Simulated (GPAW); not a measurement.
**How NbAs absorbs and reflects light**

Aim: the dielectric function of NbAs, and the optical constants that follow from it.

Program: GPAW 26.7.0. Level of theory: DFT, PBE, plane-wave PAW (GPAW data sets), scalar-relativistic, RPA, optical limit. Results are calculated unless marked as measured.

Most raw output is cut from this account.

### 1. Set-up

It takes space group I4_1md (No. 109, tetragonal). The conventional cell has a = 3.452 Å, b = 3.452 Å, c = 11.680 Å, α = 90.00°, β = 90.00°, γ = 90.00°. Nb has 6 As at 2.60 to 2.63 Å nearest. As has 6 Nb at 2.60 to 2.63 Å nearest. Farther neighbours are not listed.

Coordinates:

```
Nb As
1.0
    -1.72585    1.72585    5.84000
     1.72585   -1.72585    5.84000
     1.72585    1.72585   -5.84000
Nb As
2 2
Cartesian
  0.0000 1.7259 0.0000
  0.0000 0.0000 8.7600
  0.0000 1.7259 4.8589
  0.0000 0.0000 1.9389
```

### 2. Ground state

First the ground state: is it a metal or has it a gap?

This step: DFT, PBE, plane-wave PAW (GPAW data sets), scalar-relativistic, ground state (GPAW 26.7.0).

gs.py

```python
from ase import Atoms
from ase.dft.bandgap import bandgap
from gpaw import GPAW, PW, FermiDirac

atoms = Atoms(['Nb', 'Nb', 'As', 'As'],
              cell=[[-1.725850000000, 1.725850000000, 5.840000000000],
                    [1.725850000000, -1.725850000000, 5.840000000000],
                    [1.725850000000, 1.725850000000, -5.840000000000]],
              scaled_positions=[[0.500000000000, 0.000000000000, 0.500000000000],
                                [0.750000000000, 0.750000000000, 0.000000000000],
                                [0.916000000000, 0.416000000000, 0.500000000000],
                                [0.166000000000, 0.166000000000, 0.000000000000]],
              pbc=[True, True, True])
atoms.calc = GPAW(mode=PW(500), xc='PBE', kpts={'size': (9, 9, 9), 'gamma': True},
                  occupations=FermiDirac(0.05), maxiter=150, txt='gs.txt')
print('energy (eV)', atoms.get_potential_energy())
print('Fermi level (eV)', atoms.calc.get_fermi_level())
print('valence electrons', atoms.calc.get_number_of_electrons())
print('gap (eV)', bandgap(atoms.calc, output=None)[0])
print('direct gap (eV)', bandgap(atoms.calc, direct=True, output=None)[0])
atoms.calc.write('gs.gpw')
```

Command:

```bash
OMP_NUM_THREADS=1 python gs.py
```

Run time: 5.1 min. Hardware: 1 thread of Arm Neoverse V1, shared host; peak memory 0.34 GiB.

Read-outs, printed or worked out from the files:

| Property | Result |
| --- | --- |
| energy | -32.79 eV |
| Fermi energy | 10.67 eV |
| electrons | 36 |

There are states at the Fermi level within the smearing, so the occupations stay smeared and the carriers get a Drude term.

### 3. Ground state

The self-consistent density comes first; it also tells whether there is a gap, which decides the occupations and the need for a Drude term.

The cell differs from the one that the last finished run ended in (a 6.330 → 6.200 Å, b 6.330 → 6.200 Å, c 6.330 → 6.200 Å).

gs.py: that of step 2 with these lines changed.

```diff
@@ -5,5 +5,5 @@
 atoms = Atoms(['Nb', 'Nb', 'As', 'As'],
-              cell=[[-1.725850000000, 1.725850000000, 5.840000000000],
-                    [1.725850000000, -1.725850000000, 5.840000000000],
-                    [1.725850000000, 1.725850000000, -5.840000000000]],
+              cell=[[-1.690618685700, 1.690618685700, 5.720782874900],
+                    [1.690618685700, -1.690618685700, 5.720782874900],
+                    [1.690618685700, 1.690618685700, -5.720782874900]],
               scaled_positions=[[0.500000000000, 0.000000000000, 0.500000000000],
```

Command:

```bash
OMP_NUM_THREADS=1 python gs.py
```

Wall time 2.6 min (1 thread); peak memory 0.31 GiB.

This step gave:

| Item | Value |
| --- | --- |
| energy | -32.56 eV |
| Fermi energy | 11.54 eV |

There are states at the Fermi level within the smearing, so the occupations stay smeared and the carriers get a Drude term.

### 4. Bands for the response

The response needs many more empty bands than the density does.

This step: DFT, PBE, plane-wave PAW (GPAW data sets), scalar-relativistic, bands at fixed density (GPAW 26.7.0).

nscf.py

```python
from ase.dft.bandgap import bandgap
from gpaw import GPAW, FermiDirac

calc = GPAW('gs.gpw').fixed_density(kpts={'size': (12, 12, 12), 'gamma': True}, nbands=55, convergence={'bands': 49},
                                    occupations=FermiDirac(0.05), txt='nscf.txt')
print('gap (eV)', bandgap(calc, output=None)[0])
print('direct gap (eV)', bandgap(calc, direct=True, output=None)[0])
print('top band over the Fermi level (eV)', min(calc.get_eigenvalues(kpt=k)[48] for k in range(len(calc.get_ibz_k_points()))) - calc.get_fermi_level())
calc.write('full.gpw', mode='all')
```

Command:

```bash
OMP_NUM_THREADS=1 python nscf.py
```

It took 15 min on 1 thread; peak memory 0.74 GiB.

### 5. Spectrum

With the density converged, the vertical transitions are summed over the zone.

This step: DFT, PBE, plane-wave PAW (GPAW data sets), scalar-relativistic, RPA, optical limit (GPAW 26.7.0).

df.py

```python
from gpaw.response.df import DielectricFunction

df = DielectricFunction('full.gpw', frequencies={'type': 'nonlinear', 'domega0': 0.03, 'omega2': 8},
                        ecut=50,
                        eta=0.15,
                        nbands=49,
                        rate=0.05,
                        txt='df.txt')
for direction in ['x', 'z']:
    df.get_dielectric_function(xc='RPA', direction=direction, filename=f'df_{direction}.csv')
```

Command:

```bash
OMP_NUM_THREADS=1 python df.py
```

Run time: 3.4 min. Hardware: 1 thread; peak memory 0.36 GiB.

Sum at mesh points, not converged in k. Im ε against photon energy; read off at these points:

| photon energy (eV) | E ∥ x | E ∥ z |
| --- | --- | --- |
| 0.500 | 73.1 | 6.01 |
| 0.750 | 40.9 | 12.6 |
| 1.000 | 28.4 | 16.3 |
| 1.250 | 26.2 | 19.0 |
| 1.500 | 22.2 | 18.9 |
| 1.750 | 19.9 | 21.5 |
| 1.912 | 19.1 | 22.1 |
| 2.000 | 18.9 | 21.8 |
| 2.250 | 17.0 | 19.8 |
| 2.500 | 15.1 | 17.7 |
| 2.750 | 14.3 | 17.6 |
| 3.000 | 15.3 | 16.8 |
| 3.250 | 15.2 | 14.1 |
| 3.500 | 13.3 | 13.8 |
| 3.750 | 12.2 | 13.9 |
| 4.000 | 12.0 | 12.7 |
| 4.250 | 12.9 | 12.2 |
| 4.500 | 14.4 | 11.9 |
| 4.607 | 14.7 | 12.0 |
| 4.750 | 14.4 | 11.9 |
| 5.000 | 14.4 | 11.1 |
| 5.250 | 14.2 | 11.3 |
| 5.500 | 12.6 | 12.0 |
| 5.750 | 12.0 | 13.3 |
| 6.000 | 12.7 | 14.1 |
| 6.250 | 12.5 | 12.5 |
| 6.500 | 11.9 | 12.3 |
| 6.750 | 11.5 | 12.4 |
| 7.000 | 11.4 | 11.0 |
| 7.250 | 9.57 | 8.99 |
| 7.500 | 8.40 | 6.69 |
| 7.750 | 7.05 | 5.88 |
| 8.000 | 6.19 | 5.73 |
| 8.250 | 5.92 | 5.54 |
| 8.500 | 5.81 | 5.04 |
| 8.750 | 5.46 | 4.86 |
| 9.000 | 4.87 | 4.34 |
| 9.250 | 4.47 | 4.13 |
| 9.500 | 4.19 | 4.05 |
| 9.750 | 4.09 | 3.66 |
| 10.000 | 3.90 | 3.45 |
| 10.250 | 3.31 | 3.20 |
| 10.500 | 3.08 | 3.05 |
| 10.750 | 2.84 | 3.12 |
| 11.000 | 2.74 | 3.14 |
| 11.250 | 2.49 | 3.03 |
| 11.500 | 2.33 | 2.89 |
| 11.750 | 2.02 | 2.59 |
| 12.000 | 1.89 | 2.40 |
| 12.250 | 1.85 | 2.28 |
| 12.500 | 1.83 | 2.15 |
| 12.750 | 1.64 | 2.08 |
| 13.000 | 1.55 | 1.99 |
| 13.250 | 1.58 | 1.77 |
| 13.500 | 1.58 | 1.48 |
| 13.750 | 1.58 | 1.29 |

Values under 1 per cm are given as 1; sum at mesh points, not converged in k. Table of absorption coefficient by photon energy:

| photon energy (eV) | E ∥ x (1/cm) | E ∥ z (1/cm) |
| --- | --- | --- |
| 0.492 | 3.3e5 | 31844 |
| 1.010 | 3.7e5 | 1.6e5 |
| 1.486 | 4.5e5 | 2.9e5 |
| 1.985 | 5.3e5 | 5.0e5 |
| 2.508 | 5.9e5 | 6.0e5 |
| 3.018 | 7.0e5 | 7.6e5 |
| 3.510 | 8.1e5 | 7.8e5 |
| 3.980 | 8.1e5 | 9.0e5 |
| 4.516 | 1.0e6 | 9.7e5 |
| 4.981 | 1.3e6 | 1.1e6 |
| 5.515 | 1.4e6 | 1.2e6 |
| 6.021 | 1.6e6 | 1.6e6 |
| 6.494 | 1.8e6 | 1.7e6 |
| 6.985 | 2.0e6 | 2.0e6 |
| 7.496 | 2.1e6 | 2.0e6 |
| 8.026 | 2.0e6 | 1.8e6 |
| 8.516 | 2.0e6 | 1.9e6 |
| 9.023 | 2.0e6 | 1.9e6 |
| 9.483 | 2.0e6 | 1.9e6 |
| 10.026 | 2.1e6 | 1.9e6 |
| 10.519 | 2.1e6 | 1.8e6 |
| 11.029 | 2.0e6 | 1.9e6 |
| 11.479 | 2.0e6 | 2.0e6 |
| 12.023 | 1.9e6 | 1.9e6 |
| 12.504 | 1.9e6 | 1.9e6 |
| 13.000 | 1.9e6 | 2.0e6 |
| 13.512 | 1.9e6 | 2.0e6 |

Sum at mesh points, not converged in k. Loss function −Im 1/ε at q → 0 against energy loss; read off at these points:

| energy loss (eV) | E ∥ x | E ∥ z |
| --- | --- | --- |
| 0.50 | 0.0133 | 0.0118 |
| 1.00 | 0.0351 | 0.0182 |
| 1.50 | 0.0423 | 0.0249 |
| 2.00 | 0.0483 | 0.0344 |
| 2.50 | 0.0599 | 0.0457 |
| 3.00 | 0.0562 | 0.0542 |
| 3.50 | 0.0708 | 0.0641 |
| 4.00 | 0.0720 | 0.0740 |
| 4.50 | 0.0623 | 0.0774 |
| 5.00 | 0.0678 | 0.0852 |
| 5.50 | 0.0794 | 0.0771 |
| 6.00 | 0.0785 | 0.0710 |
| 6.50 | 0.0815 | 0.0806 |
| 7.00 | 0.0781 | 0.0775 |
| 7.50 | 0.0873 | 0.0939 |
| 8.00 | 0.108 | 0.127 |
| 8.50 | 0.121 | 0.140 |
| 9.00 | 0.126 | 0.154 |
| 9.50 | 0.145 | 0.166 |
| 10.00 | 0.142 | 0.190 |
| 10.50 | 0.159 | 0.223 |
| 11.00 | 0.179 | 0.227 |
| 11.50 | 0.188 | 0.224 |
| 12.00 | 0.221 | 0.245 |
| 12.50 | 0.248 | 0.265 |
| 13.00 | 0.284 | 0.266 |
| 13.50 | 0.318 | 0.259 |
| 13.69 | 0.321 | 0.280 |

The reflectivity at normal incidence has structure finer than the step of the table below, so its rows give means over 0.5 eV, whole bins alone (the curve runs from 0.305 to 14.0 eV). Peaks (eV: height): E ∥ x 3.26: 45.1, 5.32: 47.5, 7.67: 56.3, 8.96: 53.8, 10.17: 55.3, 11.71: 55.9; E ∥ z 1.88: 50.4, 7.32: 58.8, 13.60: 54.2.

Sum at mesh points, not converged in k. Table of reflectivity at normal incidence by photon energy; means over each step:

| photon energy (eV) | E ∥ x (%) | E ∥ z (%) |
| --- | --- | --- |
| 1.0 | 58.3 | 49.5 |
| 1.5 | 52.3 | 49.5 |
| 2.0 | 48.5 | 49.9 |
| 2.5 | 44.9 | 47.2 |
| 3.0 | 44.2 | 46.1 |
| 3.5 | 43.1 | 43.1 |
| 4.0 | 40.3 | 42.4 |
| 4.5 | 43.5 | 41.1 |
| 5.0 | 46.0 | 40.4 |
| 5.5 | 46.3 | 41.5 |
| 6.0 | 46.5 | 47.1 |
| 6.5 | 49.0 | 48.6 |
| 7.0 | 52.8 | 54.7 |
| 7.5 | 55.7 | 56.9 |
| 8.0 | 54.2 | 51.1 |
| 8.5 | 52.0 | 50.0 |
| 9.0 | 53.4 | 49.4 |
| 9.5 | 52.3 | 48.1 |
| 10.0 | 53.6 | 47.5 |
| 10.5 | 54.5 | 44.8 |
| 11.0 | 53.8 | 43.5 |
| 11.5 | 55.0 | 46.1 |
| 12.0 | 54.0 | 47.3 |
| 12.5 | 51.9 | 47.1 |
| 13.0 | 50.6 | 48.7 |
| 13.5 | 47.7 | 53.5 |

Sum at mesh points, not converged in k. Table of Im ε, E ∥ x by photon energy; read off at these points:

| photon energy (eV) | without local fields | with local fields |
| --- | --- | --- |
| 0.50 | 73.2 | 73.1 |
| 1.00 | 28.6 | 28.4 |
| 1.50 | 22.3 | 22.2 |
| 2.00 | 19.0 | 18.9 |
| 2.50 | 15.0 | 15.1 |
| 3.00 | 15.3 | 15.3 |
| 3.50 | 13.2 | 13.3 |
| 4.00 | 11.8 | 12.0 |
| 4.50 | 14.3 | 14.4 |
| 4.61 | 14.7 | 14.7 |
| 5.00 | 14.5 | 14.4 |
| 5.50 | 12.8 | 12.6 |
| 6.00 | 12.9 | 12.7 |
| 6.50 | 11.8 | 11.9 |
| 7.00 | 11.3 | 11.4 |
| 7.50 | 8.22 | 8.40 |
| 8.00 | 6.11 | 6.19 |
| 8.50 | 5.89 | 5.81 |
| 9.00 | 4.91 | 4.87 |
| 9.50 | 4.31 | 4.19 |
| 10.00 | 4.17 | 3.90 |
| 10.50 | 3.38 | 3.08 |
| 11.00 | 3.06 | 2.74 |
| 11.50 | 2.62 | 2.33 |
| 12.00 | 2.18 | 1.89 |
| 12.50 | 2.12 | 1.83 |
| 13.00 | 1.79 | 1.55 |
| 13.50 | 1.81 | 1.58 |

At chosen wavelengths:

| wavelength (nm) | n x | k x | R (%) x | 1/α x | n z | k z | R (%) z | 1/α z |
| --- | --- | --- | --- | --- | --- | --- | --- | --- |
| 1550 | 4.29 | 4.420 | 63.9 | 28 nm | 5.42 | 1.259 | 49.3 | 98 nm |
| 1064 | 4.10 | 3.059 | 53.6 | 28 nm | 5.22 | 1.696 | 49.8 | 50 nm |
| 800 | 3.76 | 2.894 | 51.5 | 22 nm | 4.87 | 1.978 | 49.3 | 32 nm |
| 532 | 3.32 | 2.491 | 46.6 | 17 nm | 3.82 | 2.472 | 47.9 | 17 nm |
| 365 | 3.01 | 2.367 | 44.5 | 12 nm | 3.10 | 2.188 | 42.6 | 13 nm |
| 308 | 2.98 | 2.003 | 40.0 | 12 nm | 2.86 | 2.201 | 42.0 | 11 nm |
| 193 | 2.27 | 2.649 | 48.7 | 5.8 nm | 2.34 | 2.547 | 47.0 | 6.0 nm |

A polished face would reflect 48 % of daylight and look light grey (CIE x = 0.320, y = 0.335 under D65).

### 6. Summary of results

At this level (PBE, RPA) NbAs is a metal. The mesh is too coarse to trust the carriers' weight, the reflectivity or the colour to better than tens of per cent. A polished face would reflect 48 % of daylight and look light grey (CIE x = 0.320, y = 0.335 under D65). The carriers' damping of 0.05 eV is typed, not computed; it shapes the response at the lowest energies. The atoms keep their fractional positions in the strained cell; they aren't relaxed. In this version of GPAW the matrix elements of the optical limit are incomplete, which can lower ε − 1 by up to a tenth where first-row anions or d states rule, and shift it by more in d metals. GPAW's carrier term has the form −ωp²/(ω + i·rate)², which damps like twice the rate and fails at low energy, so the curves leave the lowest energies out. The sum runs over mesh points 0.22 Å⁻¹ apart with no interpolation, so peaks are partly noise of the mesh, and the Drude plasma energy, a sum over the Fermi surface, isn't converged. Besides steps told in other documents, this task had 4 steps that ran out of time; those not told in a step above aren't shown.

[Machine, clock and banner lines and Python warnings are left out of the logs.]

[Logs are printed without paths, hosts, clocks, repeated set-up lines and the standing remarks that a program may print on its own settings, such as how far it seeks lower states.]

[Hosts, paths, dates, database ids (printed as entryN), source tags and the programs' standing remarks are cut or masked in the printed files.]
